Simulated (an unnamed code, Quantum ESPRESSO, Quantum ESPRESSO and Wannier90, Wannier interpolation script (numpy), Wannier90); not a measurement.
# OsRu: intrinsic spin Hall effect

How well does OsRu turn a charge current into a spin current?

Main program and level: Quantum ESPRESSO and Wannier90; PBE, plane waves, spinors with spin–orbit coupling; Wannier interpolation.

Report form: the programs' logs are mostly left out.

## (1) Set-up

The structure is hexagonal, space group P-6m2 (No. 187). The conventional cell has a = 2.727 Å, b = 2.727 Å, c = 4.300 Å, α = 90.00°, β = 90.00°, γ = 120.00°. Ru has 6 Os at 2.66 Å and 6 Ru at 2.73 Å nearest. Nearest to Os lie 6 Ru at 2.66 Å and 6 Os at 2.73 Å. Farther neighbours are not listed.

As a file:

```cif
data_structure
_symmetry_space_group_name_H-M 'P-6m2'
_symmetry_Int_Tables_number 187
_cell_length_a 2.7270
_cell_length_b 2.7270
_cell_length_c 4.3003
_cell_angle_alpha 90.000
_cell_angle_beta 90.000
_cell_angle_gamma 120.000
_cell_volume 27.70
loop_
_atom_site_label
_atom_site_type_symbol
_atom_site_symmetry_multiplicity
_atom_site_Wyckoff_symbol
_atom_site_fract_x
_atom_site_fract_y
_atom_site_fract_z
_atom_site_occupancy
Ru1 Ru 1 a 0.00000 0.00000 0.00000 1
Os1 Os 1 d 0.33333 0.66667 0.50000 1
```

The cell is taken from the Materials Project. The cell comes from a database of computed structures and need not be a phase that has been made.

## (2) Self-consistent run

A spin Hall current needs spin–orbit coupling here, so the states are spinors from the start. The run fixes the density and the energy scale for the windows of the Wannier step.

File scf.in:

```
&control
  calculation = 'scf', prefix = 'w', outdir = './tmp', pseudo_dir = './pseudo'
/
&system
  ibrav = 0, nat = 2, ntyp = 2
  ecutwfc = 71
  occupations = 'smearing', smearing = 'fd', degauss = 0.003675
  nbnd = 55
  noncolin = .true., lspinorb = .true.
/
&electrons
  conv_thr = 1e-09, mixing_beta = 0.1, mixing_mode = 'TF', electron_maxstep = 100
/
CELL_PARAMETERS angstrom
 2.72701046 0.00000000 0.00000000
 -1.36350523 2.36166033 0.00000000
 0.00000000 0.00000000 4.30032006
ATOMIC_SPECIES
 Ru 1.0 Ru.upf
 Os 1.0 Os.upf
ATOMIC_POSITIONS crystal
 Ru 0.33333333 0.66666667 0.00000000
 Os 0.66666667 0.33333333 0.50000000
K_POINTS automatic
 9 9 5 0 0 0
```

On the command line:

```sh
$ OMP_NUM_THREADS=1 mpirun -n 2 pw.x -nk 2 -in scf.in > scf.out
```

Elapsed: 72 s, on 2 MPI ranks of Arm Neoverse V2, shared host; 2.4 min of CPU time.

Read from the output:

| Item | Value |
| --- | --- |
| Fermi energy | 24.96 eV |

The run, held to time reversal, converged; its Fermi energy lies at 24.96 eV on this program's zero.

## (3) States along a path

A path that lies mostly off the mesh serves as the test of the interpolation.

File bands.in:

```
&control
  calculation = 'bands', prefix = 'w', outdir = './tmp', pseudo_dir = './pseudo', verbosity = 'low'
/
&system
  ibrav = 0, nat = 2, ntyp = 2
  ecutwfc = 71
  occupations = 'smearing', smearing = 'fd', degauss = 0.003675
  nbnd = 55
  noncolin = .true., lspinorb = .true.
/
&electrons
  conv_thr = 1e-09, mixing_beta = 0.1, mixing_mode = 'TF', electron_maxstep = 100, diago_full_acc = .true.
/
CELL_PARAMETERS angstrom
 2.72701046 0.00000000 0.00000000
 -1.36350523 2.36166033 0.00000000
 0.00000000 0.00000000 4.30032006
ATOMIC_SPECIES
 Ru 1.0 Ru.upf
 Os 1.0 Os.upf
ATOMIC_POSITIONS crystal
 Ru 0.33333333 0.66666667 0.00000000
 Os 0.66666667 0.33333333 0.50000000
K_POINTS crystal_b
6
 0.00000000 0.00000000 0.00000000 10
 0.50000000 0.00000000 0.00000000 10
 0.33333333 0.33333333 0.00000000 10
 0.00000000 0.00000000 0.00000000 10
 0.00000000 0.00000000 0.50000000 10
 0.50000000 0.00000000 0.50000000 10
```

On the command line:

```sh
$ OMP_NUM_THREADS=1 mpirun -n 2 pw.x -nk 2 -in bands.in > bands.out
```

Wall time 56 s (2 MPI ranks); 1.9 min of CPU time.

## (4) Non-self-consistent run

This interface needs every point of a uniform mesh, without symmetry, and many empty states for the outer window.

File nscf.in:

```
&control
  calculation = 'nscf', prefix = 'w', outdir = './tmp', pseudo_dir = './pseudo', verbosity = 'low'
/
&system
  ibrav = 0, nat = 2, ntyp = 2
  ecutwfc = 71
  occupations = 'smearing', smearing = 'fd', degauss = 0.003675
  nbnd = 90
  noncolin = .true., lspinorb = .true.
  nosym = .true., noinv = .true.
/
&electrons
  conv_thr = 1e-09, mixing_beta = 0.1, mixing_mode = 'TF', electron_maxstep = 100, diago_full_acc = .true.
/
CELL_PARAMETERS angstrom
 2.72701046 0.00000000 0.00000000
 -1.36350523 2.36166033 0.00000000
 0.00000000 0.00000000 4.30032006
ATOMIC_SPECIES
 Ru 1.0 Ru.upf
 Os 1.0 Os.upf
ATOMIC_POSITIONS crystal
 Ru 0.33333333 0.66666667 0.00000000
 Os 0.66666667 0.33333333 0.50000000
K_POINTS crystal
108
 0.0000000000 0.0000000000 0.0000000000 0.00925926
 0.0000000000 0.0000000000 0.3333333333 0.00925926
 0.0000000000 0.0000000000 0.6666666667 0.00925926
 ... (the rest of the uniform mesh)
```

On the command line:

```sh
$ OMP_NUM_THREADS=1 mpirun -n 2 pw.x -nk 2 -in nscf.in > nscf.out
```

Run time: 3.9 min. Hardware: 2 MPI ranks.

## (5) The interface to Wannier90

Overlaps between neighbouring points give spreads and the position operator; the spin matrices serve the spin current.

File pw2wan.in:

```
&inputpp
  outdir = './tmp', prefix = 'w', seedname = 'w'
  write_mmn = .true., write_amn = .true., write_spn = .true., spn_formatted = .true.
/
```

On the command line:

```sh
$ OMP_NUM_THREADS=1 mpirun -n 2 pw2wannier90.x -in pw2wan.in > pw2wannier90.out
```

Elapsed: 55 s, on 2 MPI ranks.

## (6) Wannier90

The subspace is chosen for smoothness across the zone with the frozen states kept; with no localisation steps the functions are the projections of the trial orbitals on that subspace.

File w.win:

```
num_wann = 36
num_bands = 74
exclude_bands = 1-16
dis_win_max = 69.71
dis_froz_max = 27.96
dis_num_iter = 40
dis_conv_tol = 1e-7
dis_mix_ratio = 0.8
num_iter = 0
conv_tol = 1e-6
conv_window = 4
num_print_cycles = 50
guiding_centres = true
spinors = true
spn_formatted = true
write_u_matrices = true
begin projections
f=0.333333,0.666667,0.000000:s;p;d
f=0.666667,0.333333,0.500000:s;p;d
end projections
begin unit_cell_cart
ang
 2.72701046 0.00000000 0.00000000
 -1.36350523 2.36166033 0.00000000
 0.00000000 0.00000000 4.30032006
end unit_cell_cart
begin atoms_frac
Ru 0.33333333 0.66666667 0.00000000
Os 0.66666667 0.33333333 0.50000000
end atoms_frac
mp_grid = 6 6 3
begin kpoints
 0.0000000000 0.0000000000 0.0000000000
 0.0000000000 0.0000000000 0.3333333333
 0.0000000000 0.0000000000 0.6666666667
 ... (the rest of the uniform mesh)
end kpoints
```

On the command line:

```sh
$ OMP_NUM_THREADS=1 mpirun -n 2 wannier90.x w > wannier90.out
```

Wannier90's subspace iteration was stopped at its cap, which is common practice; the check of the interpolation is the first test of the model.

Numbers from this step:

* gauge-invariant spread: 29.42 Å²
* diagonal spread: 0.03421 Å²
* off-diagonal spread: 21.07 Å²
* total spread: 50.52 Å²

## (7) Check of the interpolation

Before any sum the model is held against the path.

File w.win:

```
(the same file with)
geninterp = true
```

On the command line:

```sh
$ OMP_NUM_THREADS=1 postw90.x w > geninterp.out
```

Wannier model against the run's bands. Electronic bands along the path, in eV, zero at the Fermi level; # counts the bands kept:

| point | #13 | #14 | #15 | #16 | #17 | #18 | #19 | #20 |
| --- | --- | --- | --- | --- | --- | --- | --- | --- |
| Γ | -1.86 | -1.86 | -1.62 | -1.62 | -1.38 | -1.38 | 0.49 | 0.49 |
| halfway | -1.85 | -1.85 | -1.05 | -1.05 | -0.75 | -0.75 | -0.30 | -0.30 |
| M | -1.72 | -1.72 | 1.31 | 1.31 | 2.11 | 2.11 | 2.56 | 2.56 |
| halfway | -1.63 | -1.59 | 1.17 | 1.19 | 1.61 | 1.67 | 1.96 | 2.00 |
| K | -1.30 | -1.23 | 0.80 | 1.07 | 1.18 | 1.38 | 1.70 | 1.75 |
| halfway | -1.84 | -1.69 | -0.99 | -0.96 | -0.22 | -0.16 | 0.74 | 0.78 |
| Γ | -1.86 | -1.86 | -1.62 | -1.62 | -1.38 | -1.38 | 0.49 | 0.49 |
| halfway | -2.32 | -2.32 | -1.16 | -1.16 | -0.73 | -0.73 | -0.73 | -0.55 |
| A | -2.89 | -2.89 | -2.84 | -2.84 | 0.34 | 0.34 | 0.43 | 0.43 |
| halfway | -1.84 | -1.84 | -1.72 | -1.72 | 0.52 | 0.52 | 0.70 | 0.70 |
| L | -0.15 | -0.15 | 0.28 | 0.28 | 1.42 | 1.42 | 2.40 | 2.40 |

The same for DFT:

| point | #13 | #14 | #15 | #16 | #17 | #18 | #19 | #20 |
| --- | --- | --- | --- | --- | --- | --- | --- | --- |
| Γ | -1.86 | -1.86 | -1.62 | -1.62 | -1.38 | -1.38 | 0.49 | 0.49 |
| M | -1.72 | -1.72 | 1.31 | 1.31 | 2.11 | 2.11 | 2.56 | 2.56 |
| K | -1.30 | -1.23 | 0.80 | 1.07 | 1.18 | 1.38 | 1.70 | 1.75 |
| Γ | -1.86 | -1.86 | -1.62 | -1.62 | -1.38 | -1.38 | 0.49 | 0.49 |
| A | -2.88 | -2.88 | -2.82 | -2.82 | 0.34 | 0.34 | 0.42 | 0.42 |
| L | -0.16 | -0.16 | 0.28 | 0.28 | 1.43 | 1.43 | 2.38 | 2.38 |

Numbers from this step:

```yaml
miss_along_the_path_near_the_fermi_energy_r_m_s: 0.0298 eV
miss_along_the_path_near_the_fermi_energy_largest: 0.2145 eV
```

## (8) Berry-phase sums

The spin Berry curvature peaks sharply where spin–orbit coupling splits states near the Fermi energy, so the sum is repeated on finer meshes, and a temperature smooths the occupation step.

A script takes Wannier90's subspace and gauge as they are, with no iterations of its own, and reads the exact spin matrices. Pairs of states closer than 0.02 eV are damped in the spin and orbital sums (the key broadening serves the optics alone). Meshes are rounded to multiples of the Wannier mesh, and the results are averaged over the point group, which imposes its zeros and equalities. 

File berry.in:

```
seed = w
model = wannier90
reduce_mesh = true
fermi_energy = 24.96330
temperature = 300
threads = 2
electrons = 16
meshes = 24 24 12  54 54 27  78 78 39
outer_window = 14.94 69.71
frozen_window = 14.94 27.96
broadening = 0.2
plane = -0.5 -0.0 -0.5  1 0 0  0 0 1
plane_points = 61
node_window = 0.2
node_mesh = 14
```

On the command line:

```sh
$ python berry.py berry.in
```

Counting electrons on the dense mesh moves the Fermi energy by -78 meV from the typed one; the mesh and smearing of the self-consistent run and the miss of the model all enter. All sums of the script use the moved value.

The model follows the run's bands within 1.5 eV of the Fermi energy to 30 meV r.m.s. and 214 meV at worst, inside the 50 and 400 meV that were set as limits.

On the meshes from coarse to fine the spin Hall component z:xy at 300 K reads -213, -122 and -161 (hbar/e) S/cm. The last step changes it by about 24 %, so the sum is not converged.

T = 300 K, mesh [78, 78, 39]. Spin Hall conductivity against shift of the Fermi energy, zero at the neutral filling; values in (hbar/e) S/cm:

| shift of the Fermi energy (eV) | z:xy | x:yz | y:zx |
| --- | --- | --- | --- |
| -1.50 | -443 | 86.6 | -971 |
| -1.40 | -451 | 261 | -857 |
| -1.30 | -418 | 439 | -683 |
| -1.20 | -367 | 580 | -688 |
| -1.10 | -370 | 761 | -809 |
| -1.00 | -382 | 860 | -717 |
| -0.90 | -308 | 849 | -653 |
| -0.80 | -316 | 641 | -662 |
| -0.65 | -406 | 238 | -400 |
| -0.55 | -416 | 91.4 | -432 |
| -0.45 | -393 | 32.1 | -398 |
| -0.35 | -359 | -55.2 | -380 |
| -0.25 | -311 | -95.7 | -397 |
| -0.15 | -253 | 37.3 | -293 |
| -0.05 | -187 | 115 | -282 |
| 0.00 | -161 | 159 | -306 |
| 0.05 | -119 | 99.1 | -226 |
| 0.15 | -86.1 | 194 | -172 |
| 0.25 | -32.5 | 57.6 | -68.4 |
| 0.35 | -3.1 | 19.5 | 49.4 |
| 0.45 | 12.3 | -134 | -140 |
| 0.55 | 77.8 | -352 | -96.3 |
| 0.65 | 121 | -387 | -228 |
| 0.80 | 245 | -896 | -794 |
| 0.90 | 268 | -1392 | -854 |
| 1.00 | 366 | -1843 | -689 |
| 1.10 | 562 | -1908 | -371 |
| 1.20 | 827 | -1846 | -201 |
| 1.30 | 964 | -1826 | -125 |
| 1.40 | 1270 | -1140 | -298 |
| 1.50 | 1603 | -452 | -198 |

Sign(Ω) log10(1 + |Ω|/Å²), Ω along y of the filled states over k along [1.0, 0.0, 0.0] and k along [0.0, 0.0, 1.0].

Ten even steps from '0' (-1.00) to '9' (1.00), each cell a mean:
```
425555555444444444444555555524
646665555444444444444555566646
666766555443334433344555667666
556777654433344443334456777655
445478744444444444444447874544
445569734444444444444437965544
455559735444444444444537955554
555559955444445544444559955555
555558955544455554445559855555
555557755544455554445557755555
555556645544455554445546655555
444443354455544445554453344444
444442244455544445554442244444
444441044455544445554440144444
444440044555554455555440044444
544440264555555555555462044445
554430265555555555555562034455
554521255555555555555552125455
443222345566655556665543222344
333233444556665566655444332333
353334444555554455555444433353
574444444444444444444444444475
```
Columns: k along [1.0, 0.0, 0.0] from -0.5 to 0.5; rows upwards: k along [0.0, 0.0, 1.0] from -0.5 to 0.5.

Touching points found near the Fermi energy:

| k1 | k2 | k3 | lower band of the model | E - EF (eV) | Chern number (0: line or unresolved) |
| --- | --- | --- | --- | --- | --- |
| 0.2995 | 0.0833 | 0 | 15 | 0.112 | 0 |
| 0.0833 | 0.2995 | 0 | 15 | 0.112 | 0 |
| 1.00e-4 | 1.00e-4 | 0.3794 | 18 | 0.041 | 0 |
| 0 | 0 | -0.3396 | 18 | -0.173 | 0 |
| 0 | 0.3768 | -0.3475 | 15 | -0.124 | 0 |
| 0.3768 | 0 | -0.3475 | 15 | -0.124 | 0 |
| 0.4418 | 0.4418 | -0.3454 | 15 | 0.11 | 0 |
| -0.1163 | -0.4418 | 0.3454 | 15 | 0.11 | 0 |
| -0.4418 | -0.1163 | 0.3454 | 15 | 0.11 | 0 |
| 0.4418 | 0.4418 | 0.3454 | 15 | 0.11 | 0 |
| 0.366 | -0.286 | 0 | 15 | -0.072 | 0 |
| -0.286 | 0.366 | 0 | 15 | -0.072 | 0 |
| -0.1163 | -0.4418 | -0.3454 | 15 | 0.11 | 0 |
| -0.4418 | -0.1163 | -0.3454 | 15 | 0.11 | 0 |
| 0.4418 | 0.1163 | -0.3454 | 15 | 0.11 | 0 |
| 0.1163 | 0.4418 | -0.3454 | 15 | 0.11 | 0 |

## (9) Spin Hall conductivity by postw90

postw90 gives one component by its own formula, as a check of size and sign.

File w.win:

```
(the same file with)
berry = true
berry_task = shc
shc_method = qiao
berry_kmesh = 18 18 9
shc_alpha = 3
shc_beta = 1
shc_gamma = 2
kubo_adpt_smr = false
kubo_smr_fixed_en_width = 0.1
fermi_energy_min = 23.9633
fermi_energy_max = 25.9633
fermi_energy_step = 0.1
```

On the command line:

```sh
$ OMP_NUM_THREADS=1 mpirun -n 2 postw90.x w > shc.out
```

T = 0 K, mesh [18, 18, 9]. Spin Hall conductivity, y:zx against shift of the Fermi energy, zero at the Fermi energy typed for the model:

| shift of the Fermi energy (eV) | spin Hall conductivity, y:zx ((hbar/e) S/cm) |
| --- | --- |
| -1.000 | -791 |
| -0.900 | -74.1 |
| -0.800 | -549 |
| -0.700 | 155 |
| -0.600 | -134 |
| -0.500 | -645 |
| -0.400 | -310 |
| -0.300 | -135 |
| -0.200 | 91.2 |
| -0.100 | 158 |
| 0.000 | 206 |
| 0.100 | -518 |
| 0.200 | 179 |
| 0.300 | -104 |
| 0.400 | -263 |
| 0.500 | -100 |
| 0.600 | -172 |
| 0.700 | -510 |
| 0.800 | -228 |
| 0.900 | -403 |
| 1.000 | -291 |

The scan is centred on the Fermi energy typed for the model. At zero temperature and on this coarse mesh it is a rough check: at zero shift it gives 206, and the dense sum at 300 K gave -306 for this component, at a Fermi energy moved by -78 meV. The two also damp close pairs of states differently (0.1 and 0.02 eV), which matters where spin–orbit splittings are that small.

## (10) Results

* spin Hall conductivity z:xy (spin:current,field) at 300 K: -161 (hbar/e) S/cm
* orbital Hall conductivity z:xy at 300 K, atom-centred L of all projected shells: 5524 (hbar/e) S/cm
* Wannier functions: 36, miss along the path 30 meV r.m.s. near the Fermi energy

In words: The spin Hall conductivity z:xy is -161 (hbar/e) S/cm (in doubt, see below). Within ±1.0 eV this spin Hall component is largest in size, about -416, with the Fermi energy shifted by -0.55 eV, and it changes sign in that range; away from zero shift the mesh wasn't checked. The largest component of the tensor is another one, x:zy with 306 on the last mesh and 163 on the one before. In doubt: the spin Hall value (not converged in the mesh). The curvature on the map reaches about 53 Å². Only the intrinsic part is computed; wherever there are carriers, scattering adds side-jump and skew parts of either sign. The cell comes from a database of computed structures and need not be a phase that has been made.

[Logs and program files are shortened in this print: banners, set-up blocks, solver, clock and traceback lines can be left out without a mark of their own.]

[Logs are printed without paths, hosts, clocks, repeated set-up lines and the standing remarks that a program may print on its own settings, such as how far it seeks lower states.]

[Hosts, paths, dates, database ids (printed as entryN), source tags and the programs' standing remarks are cut or masked in the printed files.]

[Where a cell is said to come from a database of computed structures, the database is the Materials Project.]

[Lattice constants of own cells that a recipe calls measured were typed without a cited source.]

[This study's Quantum ESPRESSO runs used version 7.5.]
